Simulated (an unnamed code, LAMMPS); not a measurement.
# Which site? F in place of O in glassy 29BaO-71TiO2 (mol %) (65 atoms): runs compared

Aim: make F in place of O at several sites of glassy 29BaO-71TiO2 (mol %) (65 atoms), relax each, and compare their energies.

Computed with the unnamed code: Kohn-Sham DFT, PBE, PAW (set soft_1), plane waves.

### Step 1. The cell as built

The cell holds 65 atoms: 7 Ba, 17 Ti and 41 O. Cell: a = 9.834 Å, b = 9.834 Å, c = 9.834 Å, α = 90.0°, β = 90.0°, γ = 90.0°. 65 atoms (7 Ba, 17 Ti, 41 O) placed at random at 4.42 g/cm³, melted at 4000 K for 10 ps at fixed volume with the Morse and Coulomb pair potential with partial charges (Pedone, Malavasi, Menziani, Cormack and Segre, J. Phys. Chem. B 110, 11780 (2006)). Quenched from 4000 K to 300 K at 10 K/ps and fixed volume, held 10 ps at zero pressure, then minimised at fixed cell.

Limits known from the start: The quench rate of 10 K/ps is orders of magnitude faster than experiment, which tends to freeze in extra defects. The starting topology of bonds comes from the classical model, and needn't be the one that DFT or experiment would give. Sampling is at Γ alone, for a cell whose shortest periodic width is 10 Å. Spin–orbit coupling is left out, which matters for the levels of the heavy elements.

### Step 2. The reference run

The reference is a single point at the end of the relaxation.

Every defect cell starts from the geometry of this run and is relaxed in the fixed cell.

Its input, with most atom lines left out:

```yaml
crystal:
  lattice:
    - [9.83355, 0.0, 0.0]
    - [0.0, 9.83355, 0.0]
    - [0.0, 0.0, 9.83355]
  atoms:
    - { symbol: Ba, position: [0.95996, 0.67092, 0.58082] }
    - { symbol: Ba, position: [0.3318, 0.66536, 0.11007] }
    - { symbol: Ba, position: [0.50327, 0.17349, 0.64229] }
    - { symbol: Ba, position: [0.99914, 0.17661, 0.70469] }
    - { symbol: Ba, position: [0.16381, 0.25059, 0.38312] }
    - { symbol: Ba, position: [0.72147, 0.7992, 0.13185] }
    - { symbol: Ba, position: [0.61825, 0.20776, 0.07368] }
    [... atom lines 8 to 65 left out ...]
kpoints:
  mp_grid: { grid: [1, 1, 1] }
hamiltonian:
  xc: pbe
  pseudopotentials: { kind: paw, paw: { folder: soft_1 } }
scf:
  occupations: { method: fixed }
output:
  forces: true
  stress: true
  populations: true
  dos:
    method: { smearing: { sigma: 0.1 } }
    de: 0.1
    projected: { site_lists: { Ba: [Ba], O: [O], Ti: [Ti] } }
  eigenvalues: true
  write_density: true
  write_potential: true
  volumetric_format: npy
  elf: true
```

| Quantity | Value |
| --- | --- |
| free energy per atom | -1653.8775 eV/atom |
| r.m.s. force component | 0.01212 eV/Å |
| pressure | -0.3484 GPa |

Filled and empty levels are parted by 2.90 eV (at Γ alone); a semilocal functional tends to put such gaps too low. In a disordered cell it changes from sample to sample, and tail or defect levels can set it.

### Step 3. The runs

Each row is one run, on 4 threads of Arm Neoverse V2, shared host. The free energy is the program's total, comparable only between runs with the same functional, potentials and atoms.

```csv
run,atoms,outcome,"ionic steps, all passes",free energy (eV),time,host memory (GiB)
Single point at the start,65,converged,-,-107498.043,12 s,1.3
Relaxation,65,converged,29,-107502.040,2.9 min,1.2
Single point at the relaxed geometry,65,converged,-,-107502.040,14 s,1.3
"F on a site of O, site O42",65,converged,17,-107741.992,6 min,2.1
"F on a site of O, site O51",65,converged,20,-107742.657,7 min,2.2
"F on a site of O, site O61",65,converged,26,-107742.535,10 min,2.1
"F on a site of O, site O56",65,converged,12,-107743.033,4.6 min,2.1
"F on a site of O, site O30",65,converged,17,-107742.715,6.2 min,2.1
"F on a site of O, site O65",65,converged,10,-107743.176,3.8 min,2.0
```

Local excerpt of 10 atoms (numbers count through the whole input) about site O65, the cheapest one, after relaxation; x, y, z are measured from there.

```csv
atom,x,y,z,distance (Å),bonds,moment (μB)
F65,-0.05,-0.10,0.06,0.13,3,0.00
Ti16,1.08,-0.90,-1.47,2.04,5,0.06
Ti15,-0.66,1.21,1.67,2.16,5,0.01
O35,0.96,2.08,1.09,2.54,3,0.00
O49,-0.07,0.30,-2.54,2.56,4,0.00
O50,-2.21,1.29,0.73,2.66,3,0.00
O55,0.76,-2.53,-0.54,2.70,3,0.00
O43,-0.45,-0.24,2.71,2.76,3,0.00
O38,2.62,-0.17,-0.87,2.76,3,-0.01
Ba7,-2.46,-0.22,-1.30,2.79,9,0.00
```

The column of bonds counts only the pairs O-Ti within 2.64 Å, O-Ba within 3.29 Å, Ti-F within 2.58 Å, Ba-F within 3.18 Å; other neighbours, such as metal atoms beside each other in a compound, aren't counted, and periodic images can show an atom twice.

### Step 4. The sites compared

All these cells hold the same atoms, so their energies can be compared with no chemical potential.

```csv
site,neighbours,mean distance (Å),atoms within 6 Å,energy over the best site (eV),before relaxation (eV),gain on relaxing (eV),moment (μB)
O65,BaTi2,2.20,61,0.00,0.00,0.87,1.0
O56,BaTi2,2.16,63,0.14,0.21,0.94,1.0
O30,Ba2Ti2,2.45,64,0.46,0.59,1.01,1.0
O51,Ba3Ti2,2.55,68,0.52,0.49,0.85,1.0
O61,BaTi2,2.27,58,0.64,0.63,0.87,1.0
O42,Ti2,1.89,64,1.18,0.94,0.63,1.0
```

Neighbours are those of the relaxed host within 2.64 Å (O-Ti), 3.29 Å (O-Ba); other pairs aren't counted.

### Step 5. What came out

The cheapest site is O65 (3 neighbours, BaTi2); the dearest, O42 (2 neighbours, Ti2), costs 1.2 eV more. By coordination the energies over the best site are 1.18 eV with 2 neighbours, 0.00 to 0.64 eV with 3 neighbours, 0.46 eV with 4 neighbours and 0.52 eV with 5 neighbours. Relaxation gains 0.63 to 1.0 eV and leaves the best site the same.

**Limits.** Defects are neutral and interact with their images. The reference ran with fixed occupations, but 6 of the 6 defect cells with fermi-dirac smearing of 0.025 eV, spin polarised. In a disordered cell the relaxation can also rearrange atoms far from the site. In the spin-polarised runs the search for a state of lower energy was switched off. Only 6 of the 41 O sites were tried; unless symmetry makes the others alike to these, a cheaper one may exist. A local or semilocal functional tends to spread out the unpaired spin of such defects.

The DFT runs together took 41 min of wall time.

[Logs are printed without paths, hosts, clocks, repeated set-up lines and the standing remarks that a program may print on its own settings, such as how far it seeks lower states.]

[Hosts, paths, dates, database ids (printed as entryN), source tags and the programs' standing remarks are cut or masked in the printed files.]
